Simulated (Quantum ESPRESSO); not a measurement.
# E(M) of LiVS2

How stiff is the total moment of LiVS2, and does E(M) have further minima?

Method: PBEsol; plane waves with GBRV 1.5 PBEsol potentials, no spin-orbit coupling, in Quantum ESPRESSO 7.5.

### Step 1. Starting point

The structure is trigonal, space group P-3m1 (No. 164). The conventional cell has a = 3.380 Å, b = 3.380 Å, c = 6.138 Å, α = 90.00°, β = 90.00°, γ = 120.00°. Nearest to Li lie 6 S at 2.54 Å. Nearest to V lie 6 S at 2.43 Å. Nearest to S lie 3 V at 2.43 Å and 3 Li at 2.54 Å. Farther neighbours and most contacts between anions are not listed.

The cell comes from the Crystallography Open Database.

### Step 2. No moment imposed

pw.in

```
&CONTROL
  calculation = 'scf'
  prefix = 'pwscf'
  outdir = './tmp'
  pseudo_dir = './pseudo'
  disk_io = 'nowf'
/
&SYSTEM
  ibrav = 0
  nat = 4
  ntyp = 3
  ecutwfc = 40
  ecutrho = 280
  nbnd = 23
  occupations = 'smearing'
  smearing = 'fd'
  degauss = 0.00734986
  nspin = 2
  starting_magnetization(1) = 0
  starting_magnetization(2) = 0.1538
  starting_magnetization(3) = 0
/
&ELECTRONS
  conv_thr = 8d-09
  electron_maxstep = 150
  mixing_beta = 0.3
/
ATOMIC_SPECIES
Li      6.9400 li_pbesol_v1.4.uspp.F.UPF
V      50.9415 v_pbesol_v1.4.uspp.F.UPF
S      32.0600 s_pbesol_v1.4.uspp.F.UPF
CELL_PARAMETERS angstrom
   3.3803000000    0.0000000000    0.0000000000
  -1.6901500000    2.9274256724    0.0000000000
   0.0000000000    0.0000000000    6.1381000000
ATOMIC_POSITIONS crystal
Li      0.0000000000    0.0000000000    0.5000000000
V       0.0000000000    0.0000000000    0.0000000000
S       0.3333333333    0.6666666667    0.2350000000
S       0.6666666667    0.3333333333    0.7650000000
K_POINTS automatic
8 8 4 0 0 0
```

Run with:

```
$ OMP_NUM_THREADS=1 mpirun -n 2 pw.x -nk 2 -in pw.in > pw.out
```

Output:

```text
Program PWSCF v.7.5 starts

     Message from routine setup:
     using ibrav=0 with symmetry is DISCOURAGED, use correct ibrav instead

     K-points division:     npool     =       2
     Subspace diagonalization in iterative solution of the eigenvalue problem:

     G-vector sticks info
     --------------------
     sticks:   dense  smooth     PW     G-vecs:    dense   smooth      PW
     Sum         793     451    139                32353    14009    2359

     Using Slab Decomposition

     bravais-lattice index     =            0
     lattice parameter (alat)  =       6.3878  a.u.
     unit-cell volume          =     409.8941 (a.u.)^3
     number of atoms/cell      =            4
     number of atomic types    =            3
     number of electrons       =        28.00
     number of Kohn-Sham states=           23
     kinetic-energy cutoff     =      40.0000  Ry
     charge density cutoff     =     280.0000  Ry
     scf convergence threshold =      8.0E-09
     mixing beta               =       0.3000
     number of iterations used =            8  plain     mixing
     Exchange-correlation= SLA  PW   PSX  PSC
                           (   1   4  10   8   0   0   0)

     celldm(1)=   6.387841  celldm(2)=   0.000000  celldm(3)=   0.000000
     celldm(4)=   0.000000  celldm(5)=   0.000000  celldm(6)=   0.000000

     crystal axes: (cart. coord. in units of alat)
               a(1) = (   1.000000   0.000000   0.000000 )
               a(2) = (  -0.500000   0.866025   0.000000 )
               a(3) = (   0.000000   0.000000   1.815845 )

     reciprocal axes: (cart. coord. in units 2 pi/alat)
               b(1) = (  1.000000  0.577350 -0.000000 )
               b(2) = (  0.000000  1.154701  0.000000 )
               b(3) = (  0.000000 -0.000000  0.550708 )

     PseudoPot. # 1 for Li read from file:
     li_pbesol_v1.4.uspp.F.UPF
     Pseudo is Ultrasoft, Zval =  3.0
     Generated by new atomic code, or converted to UPF format
     Using radial grid of  751 points,  5 beta functions with:
                l(1) =   0
                l(2) =   0
                l(3) =   0
                l(4) =   1
                l(5) =   1
     Q(r) pseudized with 10 coefficients,  rinner =    1.150   1.150   1.150

     PseudoPot. # 2 for V  read from file:
     v_pbesol_v1.4.uspp.F.UPF
     Pseudo is Ultrasoft + core correction, Zval = 13.0
     Generated by new atomic code, or converted to UPF format
     Using radial grid of  853 points,  6 beta functions with:
                l(1) =   0
                l(2) =   0
                l(3) =   1
                l(4) =   1
                l(5) =   2
                l(6) =   2
     Q(r) pseudized with  8 coefficients,  rinner =    1.100   1.100   1.100
                                                       1.100   1.100

     PseudoPot. # 3 for S  read from file:
     s_pbesol_v1.4.uspp.F.UPF
     Pseudo is Ultrasoft + core correction, Zval =  6.0
     Generated by new atomic code, or converted to UPF format
     Using radial grid of  907 points,  6 beta functions with:
                l(1) =   0
                l(2) =   0
                l(3) =   1
                l(4) =   1
                l(5) =   2
                l(6) =   2
     Q(r) pseudized with  8 coefficients,  rinner =    1.300   1.300   1.300
                                                       1.300   1.300

     atomic species   valence    mass     pseudopotential
     Li                3.00     6.94000     Li( 1.00)
     V                13.00    50.94150     V ( 1.00)
     S                 6.00    32.06000     S ( 1.00)

     Starting magnetic structure
     atomic species   magnetization
     Li              0.000
     V               0.154
     S               0.000

     12 Sym. Ops., with inversion, found

   Cartesian axes

     site n.     atom                  positions (alat units)
         1        Li     tau(   1) = (   0.0000000   0.0000000   0.9079224  )
         2        V      tau(   2) = (   0.0000000   0.0000000   0.0000000  )
         3        S      tau(   3) = (  -0.0000000   0.5773503   0.4267235  )
         4        S      tau(   4) = (   0.5000000   0.2886751   1.3891212  )

     number of k points=    35  Fermi-Dirac smearing, width (Ry)=  0.0073
                       cart. coord. in units 2pi/alat
        k(    1) = (   0.0000000   0.0000000   0.0000000), wk =   0.0039062
        k(    2) = (   0.0000000   0.0000000   0.1376770), wk =   0.0078125
        k(    3) = (   0.0000000   0.0000000  -0.2753539), wk =   0.0039062
        k(    4) = (   0.0000000   0.1443376   0.0000000), wk =   0.0234375
        k(    5) = (   0.0000000   0.1443376   0.1376770), wk =   0.0234375
        [... 30 further k-points ...]

     Dense  grid:    32353 G-vectors     FFT dimensions: (  36,  36,  64)

     Smooth grid:    14009 G-vectors     FFT dimensions: (  25,  25,  48)

     Check: negative core charge=   -0.000001
     Generating pointlists ...
     new r_m :   0.3100 (alat units)  1.9804 (a.u.) for type    1
     new r_m :   0.2961 (alat units)  1.8917 (a.u.) for type    2
     new r_m :   0.2961 (alat units)  1.8917 (a.u.) for type    3

     Initial potential from superposition of free atoms

     starting charge      27.5480, renormalised to      28.0000

     negative rho (up, down):  5.615E-04 4.101E-04
     Starting wfcs are   23 randomized atomic wfcs

     Self-consistent Calculation

     iteration #  1     ecut=    40.00 Ry     beta= 0.30
     Davidson diagonalization with overlap
     ethr =  1.00E-02,  avg # of iterations =  5.6

     negative rho (up, down):  6.088E-04 6.070E-04

     total energy              =    -207.17343380 Ry
     estimated scf accuracy    <       1.68271453 Ry

     total magnetization       =     0.88 Bohr mag/cell
     absolute magnetization    =     0.94 Bohr mag/cell

     iteration #  2     ecut=    40.00 Ry     beta= 0.30
     Davidson diagonalization with overlap
     ethr =  6.01E-03,  avg # of iterations =  2.2

     negative rho (up, down):  4.486E-04 5.799E-04

     total energy              =    -207.14330231 Ry
     estimated scf accuracy    <       4.38983505 Ry

     total magnetization       =     1.64 Bohr mag/cell
     absolute magnetization    =     1.94 Bohr mag/cell

     iteration #  3     ecut=    40.00 Ry     beta= 0.30
     Davidson diagonalization with overlap
     ethr =  6.01E-03,  avg # of iterations =  1.3

     negative rho (up, down):  4.093E-04 6.493E-04

     total energy              =    -207.70806942 Ry
     estimated scf accuracy    <       0.18568793 Ry

     total magnetization       =     1.20 Bohr mag/cell
     absolute magnetization    =     1.28 Bohr mag/cell

     [... further iterations left out ...]

     iteration # 15     ecut=    40.00 Ry     beta= 0.30
     Davidson diagonalization with overlap
     ethr =  6.55E-10,  avg # of iterations =  2.9

     negative rho (up, down):  1.553E-04 9.456E-04

     total energy              =    -207.70907398 Ry
     estimated scf accuracy    <       0.00000005 Ry

     total magnetization       =     1.50 Bohr mag/cell
     absolute magnetization    =     1.60 Bohr mag/cell

     iteration # 16     ecut=    40.00 Ry     beta= 0.30
     Davidson diagonalization with overlap
     ethr =  1.81E-10,  avg # of iterations =  4.0

     negative rho (up, down):  1.570E-04 9.442E-04

     total energy              =    -207.70907534 Ry
     estimated scf accuracy    <       0.00000003 Ry

     total magnetization       =     1.51 Bohr mag/cell
     absolute magnetization    =     1.61 Bohr mag/cell

     iteration # 17     ecut=    40.00 Ry     beta= 0.30
     Davidson diagonalization with overlap
     ethr =  8.99E-11,  avg # of iterations =  3.1

     negative rho (up, down):  1.559E-04 9.452E-04

     total energy              =    -207.70907563 Ry
     estimated scf accuracy    <          8.3E-09 Ry

     total magnetization       =     1.51 Bohr mag/cell
     absolute magnetization    =     1.60 Bohr mag/cell

     iteration # 18     ecut=    40.00 Ry     beta= 0.30
     Davidson diagonalization with overlap
     ethr =  2.96E-11,  avg # of iterations =  3.3

     negative rho (up, down):  1.559E-04 9.451E-04

     Magnetic moment per site  (integrated on atomic sphere of radius R)
     atom   1 (R=0.310)  charge=  2.3783  magn=  0.0043
     atom   2 (R=0.296)  charge= 10.7993  magn=  1.2614
     atom   3 (R=0.296)  charge=  4.2077  magn= -0.0085
     atom   4 (R=0.296)  charge=  4.2077  magn= -0.0085

     End of self-consistent calculation

     [... lines left out ...]
     the Fermi energy is     9.0319 ev

!    total energy              =    -207.70907589 Ry
     estimated scf accuracy    <          2.2E-09 Ry
     smearing contrib. (-TS)   =      -0.00826230 Ry
     internal energy E=F+TS    =    -207.70081359 Ry

     The total energy is F=E-TS. E is the sum of the following terms:
     one-electron contribution =    -105.63567436 Ry
     hartree contribution      =      61.63885593 Ry
     xc contribution           =     -39.61784696 Ry
     ewald contribution        =    -124.08614820 Ry

     total magnetization       =     1.51 Bohr mag/cell
     absolute magnetization    =     1.61 Bohr mag/cell

     convergence has been achieved in  18 iterations

=------------------------------------------------------------------------------=
   JOB DONE.
=------------------------------------------------------------------------------=
```

Wall time 71 s (2 MPI ranks of Intel Xeon Platinum 8175M at 2.50GHz (Skylake/Cascade Lake), shared host); peak memory 0.32 GiB.

Spin moment in the atom's sphere by atom:

```
atom  spin moment in the atom's sphere (μB)
 Li1                                   0.00
  V2                                   1.26
  S3                                  -0.01
  S4                                  -0.01
```

Numbers from this step:

```yaml
smearing_term_ts: 0.1124 eV
magnetization: 1.511 μB
absolute_magnetization: 1.606 μB
final_state: ferromagnetic
```

### Step 3. Moment fixed at 0 μB

The two spin channels are filled to separate Fermi energies, so that the total moment meets the target. Half of the up one less the down one is the slope dE/dM.

pw.in, as its differences from that of step 2:

```diff
@@ -19,4 +19,5 @@
   starting_magnetization(1) = 0
-  starting_magnetization(2) = 0.1538
+  starting_magnetization(2) = 0.0077
   starting_magnetization(3) = 0
+  tot_magnetization = 0
 /
```

Output:

```text
     [... lines left out ...]
Program PWSCF v.7.5 starts
     [... lines left out ...]
     number of atoms/cell      =            4
     [... lines left out ...]
     number of electrons       =        28.00 (up:  14.00, down:  14.00)
     number of Kohn-Sham states=           23
     kinetic-energy cutoff     =      40.0000  Ry
     charge density cutoff     =     280.0000  Ry
     scf convergence threshold =      8.0E-09
     [... lines left out ...]
     12 Sym. Ops., with inversion, found
     [... lines left out ...]
     number of k points=    35  Fermi-Dirac smearing, width (Ry)=  0.0073
     [... lines left out ...]
     iteration # 14     ecut=    40.00 Ry     beta= 0.30
     [... lines left out ...]
     Magnetic moment per site  (integrated on atomic sphere of radius R)
     atom   1 (R=0.310)  charge=  2.3777  magn= -0.0000
     atom   2 (R=0.296)  charge= 10.7869  magn=  0.0000
     atom   3 (R=0.296)  charge=  4.1958  magn= -0.0000
     atom   4 (R=0.296)  charge=  4.1958  magn= -0.0000
     [... lines left out ...]
     the spin up/dw Fermi energies are     9.0768    9.0769 ev
!    total energy              =    -207.70897455 Ry
     estimated scf accuracy    <          2.2E-09 Ry
     smearing contrib. (-TS)   =      -0.00620748 Ry
     [... lines left out ...]
     total magnetization       =     0.00 Bohr mag/cell
     absolute magnetization    =     0.00 Bohr mag/cell
     convergence has been achieved in  14 iterations
```

Elapsed: 63 s, on 2 MPI ranks; peak memory 0.32 GiB.

This step gave:

* magnetization: 0 μB
* absolute magnetization: 0 μB
* half the difference of the two Fermi energies: 0 meV
* largest moment: 0 μB

### Step 4. Moment fixed at 0.264 μB

pw.in, as its differences from that of step 3:

```diff
@@ -19,5 +19,5 @@
   starting_magnetization(1) = 0
-  starting_magnetization(2) = 0.0077
+  starting_magnetization(2) = 0.0203
   starting_magnetization(3) = 0
-  tot_magnetization = 0
+  tot_magnetization = 0.264
 /
```

Output:

```text
     [... lines left out ...]
Program PWSCF v.7.5 starts
     [... lines left out ...]
     number of atoms/cell      =            4
     [... lines left out ...]
     number of electrons       =        28.00 (up:  14.13, down:  13.87)
     number of Kohn-Sham states=           23
     kinetic-energy cutoff     =      40.0000  Ry
     charge density cutoff     =     280.0000  Ry
     scf convergence threshold =      8.0E-09
     [... lines left out ...]
     12 Sym. Ops., with inversion, found
     [... lines left out ...]
     number of k points=    35  Fermi-Dirac smearing, width (Ry)=  0.0073
     [... lines left out ...]
     iteration # 14     ecut=    40.00 Ry     beta= 0.30
     [... lines left out ...]
     Magnetic moment per site  (integrated on atomic sphere of radius R)
     atom   1 (R=0.310)  charge=  2.3777  magn=  0.0010
     atom   2 (R=0.296)  charge= 10.7870  magn=  0.2221
     atom   3 (R=0.296)  charge=  4.1964  magn= -0.0008
     atom   4 (R=0.296)  charge=  4.1964  magn= -0.0008
     [... lines left out ...]
     the spin up/dw Fermi energies are     9.0748    9.0637 ev
!    total energy              =    -207.70892337 Ry
     estimated scf accuracy    <          7.6E-09 Ry
     smearing contrib. (-TS)   =      -0.00636133 Ry
     [... lines left out ...]
     total magnetization       =     0.26 Bohr mag/cell
     absolute magnetization    =     0.28 Bohr mag/cell
     convergence has been achieved in  14 iterations
```

Elapsed: 65 s, on 2 MPI ranks; peak memory 0.32 GiB.

Spin moment in the atom's sphere by atom:

```
atom  spin moment in the atom's sphere (μB)
 Li1                                  0.001
  V2                                  0.222
  S3                                 -0.001
  S4                                 -0.001
```

Numbers from this step:

* magnetization: 0.264 μB
* absolute magnetization: 0.278 μB
* half the difference of the two Fermi energies: 5.5 meV

### Step 5. Moment fixed at 0.528 μB

pw.in, as its differences from that of step 4:

```diff
@@ -19,5 +19,5 @@
   starting_magnetization(1) = 0
-  starting_magnetization(2) = 0.0203
+  starting_magnetization(2) = 0.0406
   starting_magnetization(3) = 0
-  tot_magnetization = 0.264
+  tot_magnetization = 0.528
 /
```

Output:

```text
     [... lines left out ...]
Program PWSCF v.7.5 starts
     [... lines left out ...]
     number of atoms/cell      =            4
     [... lines left out ...]
     number of electrons       =        28.00 (up:  14.26, down:  13.74)
     number of Kohn-Sham states=           23
     kinetic-energy cutoff     =      40.0000  Ry
     charge density cutoff     =     280.0000  Ry
     scf convergence threshold =      8.0E-09
     [... lines left out ...]
     12 Sym. Ops., with inversion, found
     [... lines left out ...]
     number of k points=    35  Fermi-Dirac smearing, width (Ry)=  0.0073
     [... lines left out ...]
     iteration # 15     ecut=    40.00 Ry     beta= 0.30
     [... lines left out ...]
     Magnetic moment per site  (integrated on atomic sphere of radius R)
     atom   1 (R=0.310)  charge=  2.3779  magn=  0.0016
     atom   2 (R=0.296)  charge= 10.7876  magn=  0.4461
     atom   3 (R=0.296)  charge=  4.1979  magn= -0.0025
     atom   4 (R=0.296)  charge=  4.1979  magn= -0.0025
     [... lines left out ...]
     the spin up/dw Fermi energies are     9.0640    9.0473 ev
!    total energy              =    -207.70877334 Ry
     estimated scf accuracy    <          3.5E-09 Ry
     smearing contrib. (-TS)   =      -0.00698315 Ry
     [... lines left out ...]
     total magnetization       =     0.53 Bohr mag/cell
     absolute magnetization    =     0.56 Bohr mag/cell
     convergence has been achieved in  15 iterations
```

Run time: 68 s. Hardware: 2 MPI ranks; peak memory 0.28 GiB; 2.3 min of CPU time.

Read from the output:

* magnetization: 0.528 μB
* absolute magnetization: 0.56 μB
* half the difference of the two Fermi energies: 8.4 meV
* largest moment: 0.4461 μB

[end of part 1 of 2]

[Logs and program files are shortened in this print: banners, set-up blocks, solver, clock and traceback lines can be left out without a mark of their own.]

[Logs are printed without paths, hosts, clocks, repeated set-up lines and the standing remarks that a program may print on its own settings, such as how far it seeks lower states.]

[Hosts, paths, dates, database ids (printed as entryN), source tags and the programs' standing remarks are cut or masked in the printed files.]

[Where a cell is said to come from a database of computed structures, the database is the Materials Project.]
